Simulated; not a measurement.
## CaMn2Bi2: which magnetic order is lowest

Does CaMn2Bi2 prefer parallel or opposed moments?

Calculated with an electronic-structure code; PBE; plane-wave spin-polarised DFT, collinear, PAW, self-consistent single point; PAW set soft_1.

**Measured values to reproduce.**

For CaMn2Bi2, hexagonal Ce2SO2-type (from earlier work, 5 K), “Putative hybridization gap in CaMn2Bi2 under applied pressure” (2019, arxiv:1907.09984) quotes earlier work: moment (ordered Mn moment) 3.85 μB [literature value from an earlier report, quoted in the introduction alongside …].

Most raw output is cut from this account.

In doubt: couplings from runs with rigid moments are approximate, which bears on exchange couplings and what follows from them.

### 1. Set-up

The structure is trigonal, space group P-3m1 (No. 164). Conventional cell: a = 4.626 Å, b = 4.626 Å, c = 7.729 Å, α = 90.00°, β = 90.00°, γ = 120.00°. Nearest to Ca lie 6 Bi at 3.29 Å. Nearest to Mn lie 4 Bi at 2.86 to 2.87 Å. Bi has 4 Mn at 2.86 to 2.87 Å and 3 Ca at 3.29 Å nearest. Farther neighbours are not listed.

### 2. Order 1, typed as ferro ++

The density is converged from the given moments; the state reached depends on that start.

All moments start parallel, the simplest order.

File input.yaml:

```yaml
crystal:
  lattice:
    - [4.6263818529, 0.0, 0.0]
    - [-2.3131909265, 4.0065642123, 0.0]
    - [0.0, 0.0, 7.728792]
  atoms:
    - { symbol: Ca, position: [0.0, 0.0, 0.0] }
    - { symbol: Mn, position: [0.66666667, 0.33333333, 0.620735], spin: 3.5 }
    - { symbol: Mn, position: [0.33333333, 0.66666667, 0.379265], spin: 3.5 }
    - { symbol: Bi, position: [0.66666667, 0.33333333, 0.248809] }
    - { symbol: Bi, position: [0.33333333, 0.66666667, 0.751191] }
magnetization:
  spin_polarized: true
kpoints:
  mp_grid: { grid: [8, 8, 4] }
hamiltonian:
  xc: pbe
  pseudopotentials: { kind: paw, paw: { folder: soft_1 } }
scf:
  occupations: { method: fermi_dirac, width: 0.05 }
  lower_state_search: "off"
checkpoint:
  write: ground.run
  compress: false
  write_wavefunctions: false
  write_every: 100000
```

Started as:

```
$ dft run input.yaml --threads 4 --pin off --max-ram 8192MiB --backend cpu --events-out ev --progress --plain --runs-dir out
```

Run time: 5.9 s. Hardware: 4 threads of Intel Xeon Platinum 8488C (Sapphire Rapids), shared host; peak memory 0.72 GiB; 23 s of CPU time.

Site moment by atom:

```
atom  site moment (μB)
 Ca1              0.07
 Mn2              4.18
 Mn3              4.18
 Bi4             -0.01
 Bi5             -0.01
```

The run ends ferromagnetic, with moments up to 4.18 μB.

### 3. Run 2 (antiferro q=(0,1/2,0) +−−+)

Wavevectors q are in fractions of the reciprocal vectors of the first cell as typed.

Now an order with opposed moments, at the same cutoff and smearing.

This order needs a doubled cell of 10 atoms.

input.yaml, the sections that differ from step 2:

```yaml
crystal:
  lattice:
    - [4.6263818529, 0.0, 0.0]
    - [-4.626381853, 8.0131284246, 0.0]
    - [0.0, 0.0, 7.728792]
  atoms:
    - { symbol: Ca, position: [0.0, 0.0, 0.0] }
    - { symbol: Ca, position: [0.0, 0.5, 0.0] }
    - { symbol: Mn, position: [0.66666667, 0.166666665, 0.620735], spin: 3.5 }
    - { symbol: Mn, position: [0.66666667, 0.666666665, 0.620735], spin: -3.5 }
    - { symbol: Mn, position: [0.33333333, 0.333333335, 0.379265], spin: -3.5 }
    - { symbol: Mn, position: [0.33333333, 0.833333335, 0.379265], spin: 3.5 }
    - { symbol: Bi, position: [0.66666667, 0.166666665, 0.248809] }
    - { symbol: Bi, position: [0.66666667, 0.666666665, 0.248809] }
    - { symbol: Bi, position: [0.33333333, 0.333333335, 0.751191] }
    - { symbol: Bi, position: [0.33333333, 0.833333335, 0.751191] }
kpoints:
  mp_grid: { grid: [8, 4, 4] }
# magnetization, hamiltonian, scf, checkpoint: as in step 2
```

Wall time 14 s (4 threads); peak memory 1.8 GiB.

Site moment by atom:

```csv
atom,site moment (μB)
Ca1,0.00
Ca2,0.00
Mn3,4.09
Mn4,-4.09
Mn5,-4.09
Mn6,4.09
Bi7,0.00
Bi8,0.00
Bi9,0.00
Bi10,0.00
```

The run ends antiferromagnetic, with moments up to 4.09 μB, 88.7 meV an atom below the first run in free energy.

### 4. Order 3, typed as antiferro q=(0,0,1/2) +−−+

The cell is doubled to 10 atoms to hold this order.

This run holds the same structure in another cell (b 9.253 → 4.626 Å, c 7.729 → 15.458 Å).

input.yaml, the sections that differ from step 3:

```yaml
crystal:
  lattice:
    - [4.6263818529, 0.0, 0.0]
    - [-2.3131909265, 4.0065642123, 0.0]
    - [0.0, 0.0, 15.457584]
  atoms:
    - { symbol: Ca, position: [0.0, 0.0, 0.0] }
    - { symbol: Ca, position: [0.0, 0.0, 0.5] }
    - { symbol: Mn, position: [0.66666667, 0.33333333, 0.3103675], spin: 3.5 }
    - { symbol: Mn, position: [0.66666667, 0.33333333, 0.8103675], spin: -3.5 }
    - { symbol: Mn, position: [0.33333333, 0.66666667, 0.1896325], spin: -3.5 }
    - { symbol: Mn, position: [0.33333333, 0.66666667, 0.6896325], spin: 3.5 }
    - { symbol: Bi, position: [0.66666667, 0.33333333, 0.1244045] }
    - { symbol: Bi, position: [0.66666667, 0.33333333, 0.6244045] }
    - { symbol: Bi, position: [0.33333333, 0.66666667, 0.3755955] }
    - { symbol: Bi, position: [0.33333333, 0.66666667, 0.8755955] }
kpoints:
  mp_grid: { grid: [8, 8, 2] }
# magnetization, hamiltonian, scf, checkpoint: as in step 3
```

Run time: 6 s. Hardware: 4 threads; peak memory 1.3 GiB; 23 s of CPU time.

Site moment by atom:

```csv
atom,site moment (μB)
Ca1,-0.02
Ca2,0.02
Mn3,4.12
Mn4,-4.12
Mn5,-4.12
Mn6,4.12
Bi7,0.00
Bi8,0.00
Bi9,0.00
Bi10,0.00
```

The run ends antiferromagnetic, with moments up to 4.12 μB, 96.1 meV an atom below the first run in free energy.

### 5. Order 4, typed as antiferro q=(0,0,1/2) +−+−

The cell is doubled to 10 atoms to hold this order.

Changes to input.yaml since step 4:

```diff
@@ -10,4 +10,4 @@
     - { symbol: Mn, position: [0.66666667, 0.33333333, 0.8103675], spin: -3.5 }
-    - { symbol: Mn, position: [0.33333333, 0.66666667, 0.1896325], spin: -3.5 }
-    - { symbol: Mn, position: [0.33333333, 0.66666667, 0.6896325], spin: 3.5 }
+    - { symbol: Mn, position: [0.33333333, 0.66666667, 0.1896325], spin: 3.5 }
+    - { symbol: Mn, position: [0.33333333, 0.66666667, 0.6896325], spin: -3.5 }
     - { symbol: Bi, position: [0.66666667, 0.33333333, 0.1244045] }
```

It took 6.9 s on 4 threads; peak memory 1.3 GiB.

The run ends antiferromagnetic, with moments up to 4.16 μB, 6.61 meV an atom below the first run in free energy.

### 6. Ranking

Lowest of the starts tried; no proof of the ground state. Ranking, by row:

```
               typed order        final state  order kept  energy over the lowest (meV an atom)  energy (meV a magnetic atom)  largest moment (μB)  net moment (μB a cell)  atoms
antiferro q=(0,0,1/2) +--+  antiferromagnetic         yes                                     0                             0                4.117                       0     10
antiferro q=(0,1/2,0) +--+  antiferromagnetic         yes                                 7.443                         18.61                4.093                       0     10
antiferro q=(0,0,1/2) +-+-  antiferromagnetic         yes                                 89.52                         223.8                4.165                       0     10
                  ferro ++      ferromagnetic         yes                                 96.13                         240.3                 4.18                   9.145      5
```

### 7. Against a Heisenberg model

Couplings from a run on the lowest state (rigid moments), the nearest shells, then any above a tenth of the largest J:

```csv
pair,distance (Å),mean J (meV),range within the shell (meV)
Mn–Mn,3.26,-32.9,0
Mn–Mn,4.63,-6.86,0
Mn–Mn,5.66,-1.39,0
Mn–Mn,6.44,-0.232,0
Mn–Mn,7.31,0.311,0
Mn–Mn,7.73,0.0426,0
Mn–Mn,7.93,-1.69,0
Mn–Mn,8.01,0.175,0
```

With E = −Σ J e·e over ordered pairs, summed pair by pair out to 11.79 Å, the orders cost (meV a magnetic atom):

```
               typed order  self-consistent  from the couplings
antiferro q=(0,0,1/2) +--+              0.0                 0.0
antiferro q=(0,1/2,0) +--+             18.6                18.4
antiferro q=(0,0,1/2) +-+-            223.8               186.1
                  ferro ++            240.3               207.9
```

### 8. Outcome

| Property | Result |
| --- | --- |
| lowest state found | antiferromagnetic (typed antiferro q=(0,0,1/2) +−−+) |
| largest site moment in that state | 4.12 μB |
| net moment a cell in that state | 0 μB |
| next state | antiferromagnetic, 18.6 meV a magnetic atom higher |

**Reading.** Of the runs that finished, the antiferromagnetic state from the start «antiferro q=(0,0,1/2) +−−+» lies lowest, with moments up to 4.12 μB, 19 meV a magnetic atom below the next, another antiferromagnetic state. The moments on Mn change by no more than 3 % between the orders, so they keep their size. A coupling run on the lowest state with moments reads a negative rotation (-33 meV a cell at q = (0.00, 0.00, 0.00) of its cell, a point of a coarse mesh), so another order, collinear or not, may lie lower; for orders in the ranking the self-consistent energies outweigh this reading. The couplings rank the orders as the self-consistent runs do; the largest miss is 37.7 meV, on an order at 224 meV.

What this leaves open: Only free energies at a smearing of 0.05 eV are compared; with states at the Fermi level the differences shift at zero width. Only 4 distinct collinear end states were compared; further patterns, canted and longer-period orders are not in the ranking. Computed site moments are spin alone, inside a sphere; measured ones hold the orbital part as well. The cell is a computed entry of a database, at its computed volume; whether it is the phase that this substance takes at low temperature was not checked, so the results belong to this structure alone. The program's own search for lower states was off in the run that this rests on.

Computed beside measured:

```
        quantity  measured            PBE
moment (Mn) (μB)      3.85  4.12 (+6.9 %)
```

Measured values from arxiv:1907.09984 (2019).

Verdict: The moment is off by +6.9 %. No cell relaxation is part of this session.

[Logs and program files are shortened in this print: banners, set-up blocks, solver, clock and traceback lines can be left out without a mark of their own.]

[Logs are printed without paths, hosts, clocks, repeated set-up lines and the standing remarks that a program may print on its own settings, such as how far it seeks lower states.]

[Hosts, paths, dates, database ids (printed as entryN), source tags and the programs' standing remarks are cut or masked in the printed files.]

[Where a cell is said to come from a database of computed structures, the database is the Materials Project.]
